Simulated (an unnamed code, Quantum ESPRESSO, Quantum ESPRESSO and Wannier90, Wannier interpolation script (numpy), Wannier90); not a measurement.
# Spin Hall response of Pb

Wanted: a Wannier model of Pb with spin–orbit coupling and its spin Hall conductivity.

Program: Quantum ESPRESSO and Wannier90. Level of theory: PBEsol, plane waves, spinors with spin–orbit coupling; Wannier interpolation. Results are calculated unless marked as measured.

**1. The starting structure**

It takes space group Fm-3m (No. 225, cubic). The conventional cell has a = 4.950 Å, b = 4.950 Å, c = 4.950 Å, α = 90.00°, β = 90.00°, γ = 90.00°. Nearest to Pb lie 12 Pb at 3.50 Å.

The cell is taken from the Crystallography Open Database. 

**2. SCF on spinors**

Without spin–orbit coupling the spin Hall conductivity of a non-magnetic crystal vanishes, so the run uses two-component states. It also sets the energy scale for the windows of the Wannier step.

The input, scf.in:

```
&control
  calculation = 'scf', prefix = 'w', outdir = './tmp', pseudo_dir = './pseudo'
/
&system
  ibrav = 0, nat = 1, ntyp = 1
  ecutwfc = 48
  occupations = 'smearing', smearing = 'mp', degauss = 0.009996
  nbnd = 21
  noncolin = .true., lspinorb = .true.
/
&electrons
  conv_thr = 1e-09, mixing_beta = 0.4, mixing_mode = 'plain', electron_maxstep = 100
/
CELL_PARAMETERS angstrom
 0.00000000 2.47502000 2.47502000
 2.47502000 0.00000000 2.47502000
 2.47502000 2.47502000 0.00000000
ATOMIC_SPECIES
 Pb 1.0 Pb.upf
ATOMIC_POSITIONS crystal
 Pb 0.00000000 0.00000000 0.00000000
K_POINTS automatic
 9 9 9 0 0 0
```

On the command line:

```sh
$ OMP_NUM_THREADS=1 mpirun -n 4 pw.x -nk 4 -in scf.in > scf.out
```

What it wrote:

```text
[excerpt: banner, timings and solver notes left out]
Program PWSCF v.7.5 starts
     bravais-lattice index     =            0
     lattice parameter (alat)  =       6.6144  a.u.
     unit-cell volume          =     204.6269 (a.u.)^3
     number of atoms/cell      =            1
     number of atomic types    =            1
     number of electrons       =        14.00
     number of Kohn-Sham states=           21
     kinetic-energy cutoff     =      48.0000  Ry
     charge density cutoff     =     192.0000  Ry
     scf convergence threshold =      1.0E-09
     mixing beta               =       0.4000
     number of iterations used =            8  plain     mixing
     Exchange-correlation= PBESOL
                           (   1   4  10   8   0   0   0)
     Non magnetic calculation with spin-orbit
     celldm(1)=   6.614432  celldm(2)=   0.000000  celldm(3)=   0.000000
     celldm(4)=   0.000000  celldm(5)=   0.000000  celldm(6)=   0.000000
     crystal axes: (cart. coord. in units of alat)
               a(1) = (   0.000000   0.707107   0.707107 )
               a(2) = (   0.707107   0.000000   0.707107 )
               a(3) = (   0.707107   0.707107   0.000000 )
     reciprocal axes: (cart. coord. in units 2 pi/alat)
               b(1) = ( -0.707107  0.707107  0.707107 )
               b(2) = (  0.707107 -0.707107  0.707107 )
               b(3) = (  0.707107  0.707107 -0.707107 )
     PseudoPot. # 1 for Pb read from file:
     ./pseudo/Pb.upf
     Pseudo is Norm-conserving + core correction, Zval = 14.0
     Generated using ONCVPSP code by D. R. Hamann
     atomic species   valence    mass     pseudopotential
     Pb               14.00     1.00000     Pb( 1.00)
     48 Sym. Ops., with inversion, found
   Cartesian axes
     site n.     atom                  positions (alat units)
         1        Pb     tau(   1) = (   0.0000000   0.0000000   0.0000000  )
     number of k points=    35  Methfessel-Paxton smearing, width (Ry)=  0.0100
                       cart. coord. in units 2pi/alat
        k(    1) = (   0.0000000   0.0000000   0.0000000), wk =   0.0013717
        k(    2) = (   0.0785674   0.0785674  -0.0785674), wk =   0.0109739
        k(    3) = (   0.1571348   0.1571348  -0.1571348), wk =   0.0109739
        k(    4) = (   0.2357023   0.2357023  -0.2357023), wk =   0.0109739
        k(    5) = (   0.3142697   0.3142697  -0.3142697), wk =   0.0109739
        k(    6) = (   0.1571348   0.0000000  -0.0000000), wk =   0.0082305
        k(    7) = (   0.2357023   0.0785674  -0.0785674), wk =   0.0329218
        k(    8) = (   0.3142697   0.1571348  -0.1571348), wk =   0.0329218
[... cut ...]
    -4.3793  -4.3793   3.7181   3.7181   8.9361   8.9361  11.5828  11.5828
    13.5189  13.5189  19.4617  19.4617  22.2216
          k =-0.0786-0.3928 0.5500 (  1156 PWs)   bands (ev):
    -7.0827  -7.0827  -7.0467  -7.0467  -4.5766  -4.5766  -4.4733  -4.4733
    -4.4073  -4.4073   4.1539   4.1539   8.4870   8.4870  10.8237  10.8237
    13.7336  13.7336  19.8419  19.8419  23.6120
          k =-0.0000-0.3143 0.4714 (  1153 PWs)   bands (ev):
    -7.0879  -7.0879  -7.0505  -7.0505  -4.5740  -4.5740  -4.4815  -4.4815
    -4.4218  -4.4218   3.2990   3.2990   9.3999   9.3999  11.1159  11.1159
    14.6389  14.6389  20.4252  20.4252  23.1419
          k =-0.0786-0.5500 0.7071 (  1152 PWs)   bands (ev):
    -7.0891  -7.0891  -7.0469  -7.0469  -4.5849  -4.5849  -4.5176  -4.5176
    -4.3248  -4.3248   4.2597   4.2597   8.5397   8.5397  11.8564  11.8564
    12.8551  12.8551  18.5142  18.5142  19.6335
          k =-0.0000-0.4714 0.6285 (  1152 PWs)   bands (ev):
    -7.0806  -7.0806  -7.0470  -7.0470  -4.5779  -4.5779  -4.4985  -4.4985
    -4.3587  -4.3587   4.6205   4.6205   8.6174   8.6174  10.4640  10.4640
    12.8133  12.8133  19.2289  19.2289  22.0308
          k =-0.0786-0.3928 0.7071 (  1149 PWs)   bands (ev):
    -7.0751  -7.0751  -7.0498  -7.0498  -4.5806  -4.5806  -4.4725  -4.4725
    -4.3909  -4.3909   4.4968   4.4968   9.0010   9.0010  10.4600  10.4600
    12.1199  12.1199  21.4172  21.4172  22.8023
     the Fermi energy is    11.0546 ev
!    total energy              =    -140.25323111 Ry
     estimated scf accuracy    <          3.3E-10 Ry
     smearing contrib. (-TS)   =       0.00002218 Ry
     internal energy E=F+TS    =    -140.25325330 Ry
     The total energy is F=E-TS. E is the sum of the following terms:
     one-electron contribution =     -29.92398906 Ry
     hartree contribution      =      25.13928879 Ry
     xc contribution           =     -39.40143291 Ry
     ewald contribution        =     -96.06712011 Ry
     convergence has been achieved in   7 iterations
     XML data file, charge density, pseudopotentials, collected wavefunctions
     Called by init_run:
     Called by electrons:
     Called by c_bands:
     Called by *egterg:
     Called by h_psi:
                                        0.00s GPU  (     360 calls)
     General routines
     Parallel routines
=------------------------------------------------------------------------------=
   JOB DONE.
=------------------------------------------------------------------------------=
=------------------------------------------------------------------------------=
   JOB DONE.
=------------------------------------------------------------------------------=
```

The job ended after 6.9 s (4 MPI ranks of Arm Neoverse V1, shared host; 27 s of CPU time).

This step gave:

```yaml
fermi_energy: 11.05 eV
```

The run, held to time reversal, converged; its Fermi energy lies at 11.05 eV on this program's zero.

**3. States along a path**

A path that lies mostly off the mesh serves as the test of the interpolation.

The input, bands.in:

```
&control
  calculation = 'bands', prefix = 'w', outdir = './tmp', pseudo_dir = './pseudo', verbosity = 'low'
/
&system
  ibrav = 0, nat = 1, ntyp = 1
  ecutwfc = 48
  occupations = 'smearing', smearing = 'mp', degauss = 0.009996
  nbnd = 21
  noncolin = .true., lspinorb = .true.
/
&electrons
  conv_thr = 1e-09, mixing_beta = 0.4, mixing_mode = 'plain', electron_maxstep = 100, diago_full_acc = .true.
/
CELL_PARAMETERS angstrom
 0.00000000 2.47502000 2.47502000
 2.47502000 0.00000000 2.47502000
 2.47502000 2.47502000 0.00000000
ATOMIC_SPECIES
 Pb 1.0 Pb.upf
ATOMIC_POSITIONS crystal
 Pb 0.00000000 0.00000000 0.00000000
K_POINTS crystal_b
6
 0.00000000 0.00000000 0.00000000 10
 0.50000000 0.00000000 0.50000000 10
 0.62500000 0.25000000 0.62500000 10
 0.37500000 0.37500000 0.75000000 10
 0.00000000 0.00000000 0.00000000 10
 0.50000000 0.50000000 0.50000000 10
```

On the command line:

```sh
$ OMP_NUM_THREADS=1 mpirun -n 4 pw.x -nk 4 -in bands.in > bands.out
```

What it wrote:

```text
[excerpt: banner, timings and solver notes left out]
[banner, memory and clock lines left out]
     bravais-lattice index     =            0
     lattice parameter (alat)  =       6.6144  a.u.
     unit-cell volume          =     204.6269 (a.u.)^3
     number of atoms/cell      =            1
     number of atomic types    =            1
     number of electrons       =        14.00
     number of Kohn-Sham states=           21
     kinetic-energy cutoff     =      48.0000  Ry
     charge density cutoff     =     192.0000  Ry
     Exchange-correlation= PBESOL
[...]
-7.1102  -7.1102  -7.0498  -7.0498  -4.6156  -4.6156  -4.5058  -4.5058
    -4.3777  -4.3777   2.9524   2.9524   7.2236   7.2236  15.7665  15.7665
    17.7033  17.7033  20.5327  20.5327  21.0241
          k = 0.3536 0.3536 0.3536 (  1158 PWs)   bands (ev):
    -7.1100  -7.1100  -7.0483  -7.0483  -4.6178  -4.6178  -4.5031  -4.5031
    -4.3737  -4.3737   3.1829   3.1829   6.8944   6.8944  15.7297  15.7297
    17.6689  17.6689  20.7258  20.7258  20.7570
     XML data file, pseudopotentials, collected wavefunctions
                                        0.00s GPU  (     452 calls)
                                        0.00s GPU  (     452 calls)
```

The job ended after 7.7 s (4 MPI ranks).

**4. States on the Wannier mesh**

This interface needs every point of a uniform mesh, without symmetry, and many empty states for the outer window.

The input, nscf.in:

```
&control
  calculation = 'nscf', prefix = 'w', outdir = './tmp', pseudo_dir = './pseudo', verbosity = 'low'
/
&system
  ibrav = 0, nat = 1, ntyp = 1
  ecutwfc = 48
  occupations = 'smearing', smearing = 'mp', degauss = 0.009996
  nbnd = 24
  noncolin = .true., lspinorb = .true.
  nosym = .true., noinv = .true.
/
&electrons
  conv_thr = 1e-09, mixing_beta = 0.4, mixing_mode = 'plain', electron_maxstep = 100, diago_full_acc = .true.
/
CELL_PARAMETERS angstrom
 0.00000000 2.47502000 2.47502000
 2.47502000 0.00000000 2.47502000
 2.47502000 2.47502000 0.00000000
ATOMIC_SPECIES
 Pb 1.0 Pb.upf
ATOMIC_POSITIONS crystal
 Pb 0.00000000 0.00000000 0.00000000
K_POINTS crystal
125
 0.0000000000 0.0000000000 0.0000000000 0.00800000
 0.0000000000 0.0000000000 0.2000000000 0.00800000
 0.0000000000 0.0000000000 0.4000000000 0.00800000
 ... (the rest of the uniform mesh)
```

On the command line:

```sh
$ OMP_NUM_THREADS=1 mpirun -n 4 pw.x -nk 4 -in nscf.in > nscf.out
```

What it wrote:

```text
[excerpt: banner, timings and solver notes left out]
[banner, memory and clock lines left out]
     bravais-lattice index     =            0
     lattice parameter (alat)  =       6.6144  a.u.
     unit-cell volume          =     204.6269 (a.u.)^3
     number of atoms/cell      =            1
     number of atomic types    =            1
     number of electrons       =        14.00
     number of Kohn-Sham states=           24
     kinetic-energy cutoff     =      48.0000  Ry
     charge density cutoff     =     192.0000  Ry
[...]
Dense  grid:     9257 G-vectors     FFT dimensions: (  30,  30,  30)
     The potential is recalculated from file :
     ./tmp/w.save/charge-density
     Starting wfcs are   18 randomized atomic wfcs +    6 random wfcs
     Band Structure Calculation
     End of band structure calculation
     Number of k-points >= 100: set verbosity='high' to print the bands.
     the Fermi energy is    10.9406 ev
     (compare with:    11.0546 eV, computed in scf)
     XML data file, pseudopotentials, collected wavefunctions
                                        0.00s GPU  (    1936 calls)
                                        0.00s GPU  (    1936 calls)
```

Elapsed: 26 s, on 4 MPI ranks.

**5. The interface to Wannier90**

Overlaps between neighbouring points give spreads and the position operator; the spin matrices serve the spin current.

The input, pw2wan.in:

```
&inputpp
  outdir = './tmp', prefix = 'w', seedname = 'w'
  write_mmn = .true., write_amn = .true., write_spn = .true., spn_formatted = .true.
/
```

On the command line:

```sh
$ OMP_NUM_THREADS=1 mpirun -n 4 pw2wannier90.x -in pw2wan.in > pw2wannier90.out
```

What it wrote:

```text
[excerpt: banner, timings and solver notes left out]
[banner, memory and clock lines left out]
     Reading nscf_save data
     ./tmp/w.save/
     IMPORTANT: XC functional enforced from input :
     Exchange-correlation= PBESOL
                           (   1   4  10   8   0   0   0)
     Any further DFT definition will be discarded
     Please, verify this is what you really want
     Reading collected, re-writing distributed wavefunctions
      Spin CASE ( non-collinear )
  Wannier mode is: standalone
  -----------------
  *** Reading nnkp
  -----------------
[...]
0.000000    0.000000    0.000000  1  1  1    1.000000
[... cut ...]
  *** Compute  A projections
  Number of local k points =      125
  AMN calculated
  ---------------
  *** Compute  M
  ---------------
  Number of local k points =      125
  MMN calculated
  ------------------
  *** Compute  Spin
  ------------------
  Number of local k points =      125
  SPIN calculated
  *** Orbital terms are not computed
  *** SHC terms are not computed
  ----------------
  *** Write bands
  ----------------
  *** Plot info is not printed
  *** Parity info is not printed
  ------------
  *** Stop pp
  ------------
     Internal routines:
     Internal routines:
```

Elapsed: 5.7 s, on 4 MPI ranks; 22 s of CPU time.

**6. Wannier90**

The subspace is chosen for smoothness across the zone with the frozen states kept; with no localisation steps the functions are the projections of the trial orbitals on that subspace.

The input, w.win:

```
num_wann = 8
num_bands = 14
exclude_bands = 1-10
dis_win_max = 22.48
dis_froz_max = 12.8
dis_num_iter = 100
dis_conv_tol = 1e-7
dis_mix_ratio = 0.8
num_iter = 0
conv_tol = 1e-6
conv_window = 4
num_print_cycles = 50
guiding_centres = true
spinors = true
spn_formatted = true
write_u_matrices = true
begin projections
f=0.000000,0.000000,0.000000:s;p
end projections
begin unit_cell_cart
ang
 0.00000000 2.47502000 2.47502000
 2.47502000 0.00000000 2.47502000
 2.47502000 2.47502000 0.00000000
end unit_cell_cart
begin atoms_frac
Pb 0.00000000 0.00000000 0.00000000
end atoms_frac
mp_grid = 5 5 5
begin kpoints
 0.0000000000 0.0000000000 0.0000000000
 0.0000000000 0.0000000000 0.2000000000
 0.0000000000 0.0000000000 0.4000000000
 ... (the rest of the uniform mesh)
end kpoints
```

On the command line:

```sh
$ OMP_NUM_THREADS=1 mpirun -n 4 wannier90.x w > wannier90.out
```

What it wrote:

```text
[excerpt: banners, tables of k-points and intermediate centres left out]
                                    SYSTEM
                                    ------
                              Lattice Vectors (Ang)
                    a_1     0.000000   2.475020   2.475020
                    a_2     2.475020   0.000000   2.475020
                    a_3     2.475020   2.475020   0.000000
                   Unit Cell Volume:      30.32258  (Ang^3)
                        Reciprocal-Space Vectors (Ang^-1)
                    b_1    -1.269320   1.269320   1.269320
                    b_2     1.269320  -1.269320   1.269320
                    b_3     1.269320   1.269320  -1.269320
 *----------------------------------------------------------------------------*
 |   Site       Fractional Coordinate          Cartesian Coordinate (Ang)     |
 +----------------------------------------------------------------------------+
 | pb   1   0.00000   0.00000   0.00000   |    0.00000   0.00000   0.00000    |
 *----------------------------------------------------------------------------*
                                ------------
                                K-POINT GRID
                                ------------
             Grid size =  5 x  5 x  5      Total points =  125
 *---------------------------------- MAIN ------------------------------------*
 |  Number of Wannier Functions               :                 8             |
 |  Number of Objective Wannier Functions     :                 8             |
 |  Number of input Bloch states              :                14             |
 |  Output verbosity (1=low, 5=high)          :                 1             |
[... cut ...]
   Number of target bands to extract:    8
                   Unitarised projection of Wannier functions
                   ------------------------------------------
   A_mn = <psi_m|g_n> --> S = A.A^+ --> U = S^-1/2.A
   In dis_project... done
   Using an inner window (linner = T)
   In dis_proj_froz... done
                   Extraction of optimally-connected subspace
                   ------------------------------------------
 +---------------------------------------------------------------------+<-- DIS
 |  Iter     Omega_I(i-1)      Omega_I(i)      Delta (frac.)    Time   |<-- DIS
 +---------------------------------------------------------------------+<-- DIS
[... further iterations ...]
             <<<      Delta < 1.000E-07  over  3 iterations     >>>
             <<< Disentanglement convergence criteria satisfied >>>
        Final Omega_I    13.36471512 (Ang^2)
 +----------------------------------------------------------------------------+
 Writing checkpoint file w.chk... done
 *------------------------------- WANNIERISE ---------------------------------*
[... further iterations ...]
 | Iter  Delta Spread     RMS Gradient      Spread (Ang^2)  |<-- CONV
 +--------------------------------------------------------------------+<-- CONV
 Initial State
      0     0.198E+02     0.0000000000       19.7831969486  <-- CONV
 Final State
  WF centre and spread    1  (  0.000000,  0.000000, -0.000000 )     1.64191129
  WF centre and spread    2  (  0.000000, -0.000000, -0.000000 )     1.64191129
  WF centre and spread    3  ( -0.000000, -0.000000,  0.000000 )     2.74992756
  WF centre and spread    4  ( -0.000000, -0.000000, -0.000000 )     2.74992756
  WF centre and spread    5  ( -0.000000, -0.000000, -0.000000 )     2.74987982
  WF centre and spread    6  ( -0.000000, -0.000000, -0.000000 )     2.74987982
  WF centre and spread    7  ( -0.000000, -0.000000,  0.000000 )     2.74987982
  WF centre and spread    8  ( -0.000000, -0.000000,  0.000000 )     2.74987982
  Sum of centres and spreads ( -0.000000, -0.000000,  0.000000 )    19.78319695
         Spreads (Ang^2)       Omega I      =    13.364715116
        ================       Omega D      =     0.003465690
                               Omega OD     =     6.415016143
    Final Spread (Ang^2)       Omega Total  =    19.783196949
 Writing checkpoint file w.chk... done
 *---------------------------------------------------------------------------*
 |                               PLOTTING                                    |
 *---------------------------------------------------------------------------*
 All done: wannier90 exiting
```

Numbers from this step:

```
gauge-invariant spread : 13.36 Å²
diagonal spread        : 0.003466 Å²
off-diagonal spread    : 6.415 Å²
total spread           : 19.78 Å²
```

[end of part 1 of 2]

[Logs and program files are shortened in this print: banners, set-up blocks, solver, clock and traceback lines can be left out without a mark of their own.]

[Logs are printed without paths, hosts, clocks, repeated set-up lines and the standing remarks that a program may print on its own settings, such as how far it seeks lower states.]

[Hosts, paths, dates, database ids (printed as entryN), source tags and the programs' standing remarks are cut or masked in the printed files.]

[Where a cell is said to come from a database of computed structures, the database is the Materials Project.]

[Lattice constants of own cells that a recipe calls measured were typed without a cited source.]
